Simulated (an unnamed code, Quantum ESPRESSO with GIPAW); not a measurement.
# 19F and 27Al NMR of BaAlF5, calculated

What would the 19F NMR spectrum of BaAlF5 look like, and which site gives which line?

Main program and level: Quantum ESPRESSO with GIPAW 8.0dev (patched build); DFT, PBEsol, plane-wave PAW (pslibrary 1.0.0 recipes), scalar-relativistic, GIPAW; a patched development version of the program.

### Step 1. Set-up

Symmetry: P2_12_12_1, No. 19, orthorhombic system. The conventional cell has a = 4.933 Å, b = 5.605 Å, c = 13.717 Å, α = 90.00°, β = 90.00°, γ = 90.00°. Ba has 11 F at 2.62 to 3.09 Å nearest. Al has 6 F at 1.78 to 1.88 Å nearest. Nearest to F lie 2 Al at 1.86 to 1.88 Å and 1 Ba at 2.94 Å. Nearest to F lie 1 Al at 1.82 Å and 3 Ba at 2.82 to 2.96 Å. Nearest to F lie 1 Al at 1.79 Å and 3 Ba at 2.69 to 3.09 Å. F has 1 Al at 1.80 Å and 2 Ba at 2.62 to 2.72 Å nearest. Farther neighbours and most contacts between anions are not listed.

The cell is an entry of the Crystallography Open Database; it need not be the form that is stable at ambient conditions.

This structure had its atoms relaxed beforehand (DFT, PBEsol, plane-wave PAW (pslibrary 1.0.0 recipes), Quantum ESPRESSO with GIPAW), starting from the database entry, since shieldings follow bond lengths closely.

### Step 2. Ground state

The shielding is a linear response of the occupied states, which this run provides. It is converged far beyond what an energy needs, since the response uses the wavefunctions themselves. No empty states are asked for: the response is solved without them. The mesh has a spacing of 0.46 Å⁻¹ at most. The PAW files were made with ld1.x from the pslibrary 1.0.0 recipes, with GIPAW reconstruction switched on (the recipe of F slightly mended, as the packaged one fails to give a sound file).

The input, scf.in:

```
&control
  calculation = 'scf'
  prefix = 'x'
  outdir = './tmp/'
  pseudo_dir = './'
/
&system
  ibrav = 0
  nat = 28
  ntyp = 3
  ecutwfc = 55
  ecutrho = 330
  nbnd = 96
/
&electrons
  conv_thr = 1.0d-10
  mixing_beta = 0.7
  electron_maxstep = 100
/
ATOMIC_SPECIES
  Ba 137.327 Ba.pbesol-spn-kjpaw_psl.1.0.0-gipaw.UPF
  Al 26.982 Al.pbesol-n-kjpaw_psl.1.0.0-gipaw.UPF
  F 18.998 F.pbesol-n-kjpaw_psl.1.0.0-gipaw.UPF
CELL_PARAMETERS angstrom
  4.93290000 0.00000000 0.00000000
  0.00000000 5.60540000 0.00000000
  0.00000000 0.00000000 13.71680000
ATOMIC_POSITIONS crystal
  Ba 0.27108787 0.16050966 0.65634923
  Ba 0.77108787 0.33949034 0.34365077
  Ba 0.22891213 0.83949034 0.15634923
  Ba 0.72891213 0.66050966 0.84365077
  Al 0.68718920 0.65240116 0.58557205
  Al 0.18718920 0.84759884 0.41442795
  Al 0.81281080 0.34759884 0.08557205
  Al 0.31281080 0.15240116 0.91442795
  F 0.47374601 0.84108221 0.50245373
  F 0.97374601 0.65891779 0.49754627
  F 0.02625399 0.15891779 0.00245373
  F 0.52625399 0.34108221 0.99754627
  F 0.40757438 0.64834173 0.67176754
  F 0.90757438 0.85165827 0.32823246
  F 0.09242562 0.35165827 0.17176754
  F 0.59242562 0.14834173 0.82823246
  F 0.80137081 0.91711435 0.64609471
  F 0.30137081 0.58288565 0.35390529
  F 0.69862919 0.08288565 0.14609471
  F 0.19862919 0.41711435 0.85390529
  F 0.36930892 0.03614910 0.33058228
  F 0.86930892 0.46385090 0.66941772
  F 0.13069108 0.96385090 0.83058228
  F 0.63069108 0.53614910 0.16941772
  F 0.06333973 0.10502598 0.47669795
  F 0.56333973 0.39497402 0.52330205
  F 0.43666027 0.89497402 0.97669795
  F 0.93666027 0.60502598 0.02330205
K_POINTS automatic
  3 3 1 0 0 0
```

Launch:

```console
> mpirun -np 4 pw.x -nk 2 -in scf.in > scf.out
```

Log:

```text
[...]
as large as its charge; the limit is 4.5
     Functions over the limit replaced by smooth ones with the moment of the charge, as mend_augmentation asks: 4
     This moves results (see INPUT_PW). Waves and levels in the save fit builds from 8.0dev_s219 on
     using ibrav=0 with symmetry is DISCOURAGED, use correct ibrav instead

     bravais-lattice index     =            0
     lattice parameter (alat)  =       9.3218  a.u.
     unit-cell volume          =    2559.5188 (a.u.)^3
     number of atoms/cell      =           28
     number of atomic types    =            3
     number of electrons       =       192.00
     number of Kohn-Sham states=           96
     kinetic-energy cutoff     =      55.0000  Ry
     charge density cutoff     =     330.0000  Ry
     scf convergence threshold =      1.0E-10
     mixing beta               =       0.7000
     number of iterations used =            8  plain     mixing
     Exchange-correlation= SLA-PW-PSX-PSC
                           (   1   4  10   8   0   0   0)
[...]
Ba               10.00   137.32700     Ba( 1.00)
     Al                3.00    26.98200     Al( 1.00)
     F                 7.00    18.99800     F ( 1.00)

      4 Sym. Ops. (no inversion) found ( 3 have fractional translation)
[...]
number of k points=     4
[...]
Dense  grid:   259041 G-vectors     FFT dimensions: (  54,  64, 150)

     Smooth grid:   140949 G-vectors     FFT dimensions: (  48,  54, 128)

     Check: negative core charge=   -0.000002

     Initial potential from superposition of free atoms

     starting charge     191.9286, renormalised to     192.0000
     Starting wfcs are  116 randomized atomic wfcs

     Self-consistent Calculation

     iteration #  1     ecut=    55.00 Ry     beta= 0.70
     Davidson diagonalization with overlap
     ethr =  1.00E-02,  avg # of iterations =  2.0

     total energy              =   -3051.54430029 Ry
     estimated scf accuracy    <       2.81486297 Ry

     iteration #  2     ecut=    55.00 Ry     beta= 0.70
     Davidson diagonalization with overlap
     ethr =  1.47E-03,  avg # of iterations =  3.0

     total energy              =   -3052.46829514 Ry
     estimated scf accuracy    <       2.32323930 Ry

     iteration #  3     ecut=    55.00 Ry     beta= 0.70
     Davidson diagonalization with overlap
     ethr =  1.21E-03,  avg # of iterations =  2.0

     total energy              =   -3052.86032458 Ry
     estimated scf accuracy    <       0.02391885 Ry

[...]
total energy              =   -3052.87738750 Ry
[...]
iteration # 13     ecut=    55.00 Ry     beta= 0.70
     Davidson diagonalization with overlap
     ethr =  2.67E-12,  avg # of iterations =  2.0

     total energy              =   -3052.87738750 Ry
     estimated scf accuracy    <          1.2E-09 Ry

     iteration # 14     ecut=    55.00 Ry     beta= 0.70
     Davidson diagonalization with overlap
     ethr =  6.03E-13,  avg # of iterations =  2.0

     End of self-consistent calculation
     [one-electron energies left out]

!    total energy              =   -3052.87738750 Ry
     total all-electron energy =    -70986.745785 Ry
     estimated scf accuracy    <          8.6E-12 Ry

     The total energy is the sum of the following terms:
     one-electron contribution =    -463.46019486 Ry
     hartree contribution      =     360.33229852 Ry
     xc contribution           =    -281.95619646 Ry
     ewald contribution        =    -844.31464949 Ry
     one-center paw contrib.   =   -1823.47864520 Ry

     convergence has been achieved in  14 iterations
[...]
JOB DONE.
```

Run time: 2.3 min. Hardware: 4 MPI ranks of Arm Neoverse V1, shared host; peak memory 1.7 GiB.

It converged in 14 cycles to an estimated accuracy of 9e-12 Ry, on 4 irreducible k-points.

### Step 3. GIPAW: job nmr

The job finds the current that a weak uniform field induces (applied as a long wave, q_gipaw) and the field that this current makes at each nucleus. On atoms with p or d valence electrons much of the paramagnetic part arises close to the nucleus, where the PAW partial waves rebuild the true states. pawproj makes the reconstruction use the PAW data sets' own projectors.

The input, nmr.in:

```
&inputgipaw
  job = 'nmr'
  prefix = 'x'
  tmp_dir = './tmp/'
  restart_mode = 'from_scratch'
  verbosity = 'low'
  q_gipaw = 0.01
  spline_ps = .true.
  conv_threshold = 1.0d-11
  use_nmr_macroscopic_shape = .false.
  pawproj(1) = .true.
  pawproj(2) = .true.
  pawproj(3) = .true.
/
```

Launch:

```console
> mpirun -np 4 gipaw.x -in nmr.in > nmr.out
```

Log:

```text
[banner, memory and clock lines left out]
[a note of our patched build left out]

     Parallelizing q-star over 1 images

     IMPORTANT: XC functional enforced from input :
     Exchange-correlation= PBESOL
                           (   1   4  10   8   0   0   0)
     Any further DFT definition will be discarded
     Please, verify this is what you really want

     In Ba.pbesol-spn-kjpaw_psl.1.0.0-gipaw.UPF the largest augmentation function (projectors 4 and 5, L = 2) is 20.3 times
     as large as its charge; the limit is 4.5
     Functions over the limit replaced by smooth ones with the moment of the charge, as in the saved run: 4

     Check: negative core charge=   -0.000002
[...]
projs nearly linearly dependent: l=0  n1,n2= 1, 2  s=  0.99040722
[...]
alpha_pv=     46.2787 eV

     spline_ps is .false., expect some extrapolation errors

     q-space interpolation up to    66.00 Rydberg

     GIPAW job: nmr
     NMR macroscopic correction: no
[...]
Computing the magnetic susceptibility     isolve=0    ethr=  0.1000E-10
     Starting from scratch
     k-point #    1 of     4      pool #  1    cpu time:       3.1
[...]
End of magnetic susceptibility calculation

     f-sum rule (1st term):
          -176.3588          0.0000          0.0000
             0.0000       -176.3769          0.0000
             0.0000          0.0000       -176.4155

     f-sum rule (2nd term):
            -6.1980          0.0000          0.0000
             0.0000         -6.1732          0.0000
             0.0000          0.0000         -6.1561

     f-sum rule (should be  -182.4960):
          -182.5569          0.0000          0.0000
             0.0000       -182.5501          0.0000
             0.0000          0.0000       -182.5716

[... susceptibilities left out ...]
     Contributions to the NMR chemical shifts: -------------------------------

     Macroscopic shape contribution in ppm:                    0.00
             0.0000          0.0000          0.0000
             0.0000          0.0000          0.0000
             0.0000          0.0000          0.0000

     Core contribution in ppm:

     Atom  1  Ba  pos: (  0.271088  0.182392  1.825095)  core sigma:        6128.20
     Atom  2  Ba  pos: (  0.771088  0.385773  0.955582)  core sigma:        6128.20
     Atom  3  Ba  pos: (  0.228912  0.953938  0.434757)  core sigma:        6128.20
     Atom  4  Ba  pos: (  0.728912  0.750557  2.345920)  core sigma:        6128.20
     Atom  5  Al  pos: (  0.687189  0.741343  1.628287)  core sigma:         765.91
     Atom  6  Al  pos: (  0.187189  0.963152  1.152390)  core sigma:         765.91
     Atom  7  Al  pos: (  0.812811  0.394987  0.237948)  core sigma:         765.91
     Atom  8  Al  pos: (  0.312811  0.173178  2.542728)  core sigma:         765.91
     Atom  9  F   pos: (  0.473746  0.955747  1.397161)  core sigma:         305.83
     Atom 10  F   pos: (  0.973746  0.748748  1.383515)  core sigma:         305.83
     Atom 11  F   pos: (  0.026254  0.180583  0.006823)  core sigma:         305.83
     Atom 12  F   pos: (  0.526254  0.387582  2.773854)  core sigma:         305.83
     Atom 13  F   pos: (  0.407574  0.736730  1.867968)  core sigma:         305.83
     Atom 14  F   pos: (  0.907574  0.967764  0.912708)  core sigma:         305.83
     Atom 15  F   pos: (  0.092426  0.399600  0.477630)  core sigma:         305.83
     Atom 16  F   pos: (  0.592426  0.168565  2.303047)  core sigma:         305.83
     Atom 17  F   pos: (  0.801371  1.042144  1.796580)  core sigma:         305.83
     Atom 18  F   pos: (  0.301371  0.662350  0.984096)  core sigma:         305.83
[...]
Atom 27  F   pos: (  0.436660  1.016985  2.715881)  core sigma:         305.83
     Atom 28  F   pos: (  0.936660  0.687509  0.064795)  core sigma:         305.83

     Bare contribution in ppm:

     Atom  1  Ba  pos: (  0.271088  0.182392  1.825095)  bare sigma:         108.25
[...]
Atom  2  Ba  pos: (  0.771088  0.385773  0.955582)  bare sigma:         108.25
[...]
Atom  3  Ba  pos: (  0.228912  0.953938  0.434757)  bare sigma:         108.25
[...]
Atom  4  Ba  pos: (  0.728912  0.750557  2.345920)  bare sigma:         108.25
[...]
Atom  5  Al  pos: (  0.687189  0.741343  1.628287)  bare sigma:         -18.80
[...]
Atom  6  Al  pos: (  0.187189  0.963152  1.152390)  bare sigma:         -18.80
[...]
Atom  7  Al  pos: (  0.812811  0.394987  0.237948)  bare sigma:         -18.80
[...]
Atom  8  Al  pos: (  0.312811  0.173178  2.542728)  bare sigma:         -18.80
[...]
Atom  9  F   pos: (  0.473746  0.955747  1.397161)  bare sigma:          89.87
[...]
Atom 10  F   pos: (  0.973746  0.748748  1.383515)  bare sigma:          89.87
[...]
Atom 11  F   pos: (  0.026254  0.180583  0.006823)  bare sigma:          89.87
[...]
Atom 12  F   pos: (  0.526254  0.387582  2.773854)  bare sigma:          89.87
[...]
Atom 13  F   pos: (  0.407574  0.736730  1.867968)  bare sigma:          81.78
[...]
Atom  7  Al  pos: (  0.812811  0.394987  0.237948)  para_lq sigma:          -8.17
[...]
Atom  8  Al  pos: (  0.312811  0.173178  2.542728)  para_lq sigma:          -8.17
[...]
Atom  9  F   pos: (  0.473746  0.955747  1.397161)  para_lq sigma:        -299.43
[...]
Atom 10  F   pos: (  0.973746  0.748748  1.383515)  para_lq sigma:        -299.43
[...]
Atom 11  F   pos: (  0.026254  0.180583  0.006823)  para_lq sigma:        -299.43
[...]
Atom 12  F   pos: (  0.526254  0.387582  2.773854)  para_lq sigma:        -299.43
[...]
Atom 13  F   pos: (  0.407574  0.736730  1.867968)  para_lq sigma:        -304.48
[...]
Atom 14  F   pos: (  0.907574  0.967764  0.912708)  para_lq sigma:        -304.48
[...]
Atom 15  F   pos: (  0.092426  0.399600  0.477630)  para_lq sigma:        -304.48
[...]
Atom 16  F   pos: (  0.592426  0.168565  2.303047)  para_lq sigma:        -304.48
[...]
Atom 17  F   pos: (  0.801371  1.042144  1.796580)  para_lq sigma:        -303.04
[...]
Atom 18  F   pos: (  0.301371  0.662350  0.984096)  para_lq sigma:        -303.04
[...]
Atom 27  F   pos: (  0.436660  1.016985  2.715881)  para_lq sigma:        -301.27
[...]
Atom 28  F   pos: (  0.936660  0.687509  0.064795)  para_lq sigma:        -301.27
[...]
Total NMR chemical shifts in ppm: ---------------------------------------
     (adopting the Simpson convention for anisotropy and asymmetry)-----------

     Atom  1  Ba  pos: (  0.271088  0.182392  1.825095)  Total sigma:        5363.30
          5340.4129         -6.2593         -2.6180
            -5.2479       5356.6547        -30.7043
             1.2335        -36.1259       5392.8261

     Ba      1    anisotropy:     74.27    eta:    0.2258
[...]
Atom  2  Ba  pos: (  0.771088  0.385773  0.955582)  Total sigma:        5363.30
[... its tensor is left out ...]
     Atom  3  Ba  pos: (  0.228912  0.953938  0.434757)  Total sigma:        5363.30
[... its tensor is left out ...]
     Atom  4  Ba  pos: (  0.728912  0.750557  2.345920)  Total sigma:        5363.30
[... its tensor is left out ...]
     Atom  5  Al  pos: (  0.687189  0.741343  1.628287)  Total sigma:         540.80
           534.9201          4.4832          3.8180
             5.6582        547.9764          8.6345
             2.6440          8.3610        539.5090

     Al      5    anisotropy:     21.35    eta:    0.0798
[...]
Atom  6  Al  pos: (  0.187189  0.963152  1.152390)  Total sigma:         540.80
[... its tensor is left out ...]
     Atom  7  Al  pos: (  0.812811  0.394987  0.237948)  Total sigma:         540.80
[... its tensor is left out ...]
     Atom  8  Al  pos: (  0.312811  0.173178  2.542728)  Total sigma:         540.80
[... its tensor is left out ...]
     Atom  9  F   pos: (  0.473746  0.955747  1.397161)  Total sigma:         294.98
           297.0601        -14.9429         22.8587
           -13.3637        284.3989         -2.6925
            22.4497         -4.6279        303.4836

     F       9    anisotropy:     47.58    eta:    0.5152
[...]
Atom 10  F   pos: (  0.973746  0.748748  1.383515)  Total sigma:         294.98
[... its tensor is left out ...]
     Atom 11  F   pos: (  0.026254  0.180583  0.006823)  Total sigma:         294.98
[... its tensor is left out ...]
     Atom 12  F   pos: (  0.526254  0.387582  2.773854)  Total sigma:         294.98
[... its tensor is left out ...]
     Atom 13  F   pos: (  0.407574  0.736730  1.867968)  Total sigma:         252.83
           242.8542          6.6673         14.3452
             7.6594        272.2222         -2.0123
            16.2344         -2.5915        243.4016

     F      13    anisotropy:    -38.99    eta:    0.6243
[...]
Atom 14  F   pos: (  0.907574  0.967764  0.912708)  Total sigma:         252.83
[... its tensor is left out ...]
     Atom 15  F   pos: (  0.092426  0.399600  0.477630)  Total sigma:         252.83
[... its tensor is left out ...]
     Atom 16  F   pos: (  0.592426  0.168565  2.303047)  Total sigma:         252.83
[... its tensor is left out ...]
     Atom 17  F   pos: (  0.801371  1.042144  1.796580)  Total sigma:         266.87
           294.6277         30.6164          2.4799
            27.6110        272.0689          9.4917
            -1.5141          4.9892        233.9269

     F      17    anisotropy:     71.92    eta:    0.4521
[...]
Atom 18  F   pos: (  0.301371  0.662350  0.984096)  Total sigma:         266.87
[... its tensor is left out ...]
     Atom 19  F   pos: (  0.698629  0.094185  0.406242)  Total sigma:         266.87
[... its tensor is left out ...]
     Atom 20  F   pos: (  0.198629  0.473979  2.374435)  Total sigma:         266.87
[... its tensor is left out ...]
     Atom 21  F   pos: (  0.369309  0.041077  0.919242)  Total sigma:         239.56
           249.2758         46.9438          5.9696
            46.7895        236.7128          8.1685
            13.3558         13.7009        232.6947

     F      21    anisotropy:     81.23    eta:    0.6233
[...]
Atom 22  F   pos: (  0.869309  0.527087  1.861434)  Total sigma:         239.56
[... its tensor is left out ...]
     Atom 23  F   pos: (  0.130691  1.095252  2.309581)  Total sigma:         239.56
[... its tensor is left out ...]
     Atom 24  F   pos: (  0.630691  0.609242  0.471096)  Total sigma:         239.56
[... its tensor is left out ...]
     Atom 25  F   pos: (  0.063340  0.119344  1.325543)  Total sigma:         244.58
           225.8594        -16.4171         38.3842
           -17.9480        228.4156        -11.5337
            38.0452        -10.7119        279.4614

     F      25    anisotropy:     88.54    eta:    0.4548
[...]
Atom 26  F   pos: (  0.563340  0.448821  1.455134)  Total sigma:         244.58
[... its tensor is left out ...]
     Atom 27  F   pos: (  0.436660  1.016985  2.715881)  Total sigma:         244.58
[... its tensor is left out ...]
     Atom 28  F   pos: (  0.936660  0.687509  0.064795)  Total sigma:         244.58
[... its tensor is left out ...]
```

Elapsed: 28 min, on 4 MPI ranks; peak memory 1.7 GiB.

The f-sum rule is met to 0.076 of 182.5 (0.04 %). Converged shieldings require that this miss be small, but a small miss does not prove them. This build smooths some augmentation functions of the files as it reads them, which, it says, moves results; by how much was not measured here.

From the symmetric part of each tensor, with principal values σ11 ≤ σ22 ≤ σ33: σ_iso is their mean, the span is σ33 − σ11 and the skew 3(σ_iso − σ22)/span. (gipaw.x prints an anisotropy in another convention.)

| site | atom no. | atoms in cell | σ_iso (ppm) | span (ppm) | skew |
| --- | --- | --- | --- | --- | --- |
| Ba | 1 | 4 | 5363 | 80 | 0.72 |
| Al | 5 | 4 | 540.8 | 21.9 | 0.90 |
| F(1) | 9 | 4 | 295.0 | 55.7 | 0.41 |
| F(2) | 13 | 4 | 252.8 | 47.1 | -0.31 |
| F(3) | 17 | 4 | 266.9 | 82.8 | 0.48 |
| F(4) | 21 | 4 | 239.6 | 98.1 | 0.31 |
| F(5) | 25 | 4 | 244.6 | 102.0 | 0.47 |

The macroscopic shape term is switched off. For a spherical sample the valence susceptibility of this run would add about 9 ppm to every site, a rough estimate, since the susceptibility converges slowly and lacks part of the PAW terms. Differences within the crystal don't depend on it, but shieldings of different compounds can't be compared to better than a few ppm without it.

In this run the largest span is that of F(5) (site symmetry 1), with principal values 201.6, 228.5 and 303.6 ppm.

How the isotropic values are made up (ppm). The core part is that of the free atom's core; bare is the current of the smooth valence states; the last two are what the PAW spheres add to the diamagnetic and the paramagnetic current:

| site | core | bare | reconstruction, dia | reconstruction, para |
| --- | --- | --- | --- | --- |
| Ba | 6128.2 | 108.2 | -38.4 | -834.8 |
| Al | 765.9 | -18.8 | 2.1 | -208.4 |
| F(1) | 305.8 | 89.9 | 43.5 | -144.2 |
| F(2) | 305.8 | 81.8 | 43.2 | -178.0 |
| F(3) | 305.8 | 84.4 | 43.3 | -166.6 |
| F(4) | 305.8 | 79.3 | 43.3 | -188.9 |
| F(5) | 305.8 | 80.3 | 43.3 | -184.9 |

[end of part 1 of 2]

[Banner, clock, file and message-heading lines were taken out of the pw.x and gipaw.x logs.]

[Logs are printed without paths, hosts, clocks, repeated set-up lines and the standing remarks that a program may print on its own settings, such as how far it seeks lower states.]

[Hosts, paths, dates, database ids (printed as entryN), source tags and the programs' standing remarks are cut or masked in the printed files.]

[Where no reference line passes its bar on scatter, no shift is given, so a measured shift of this compound may stand uncompared.]
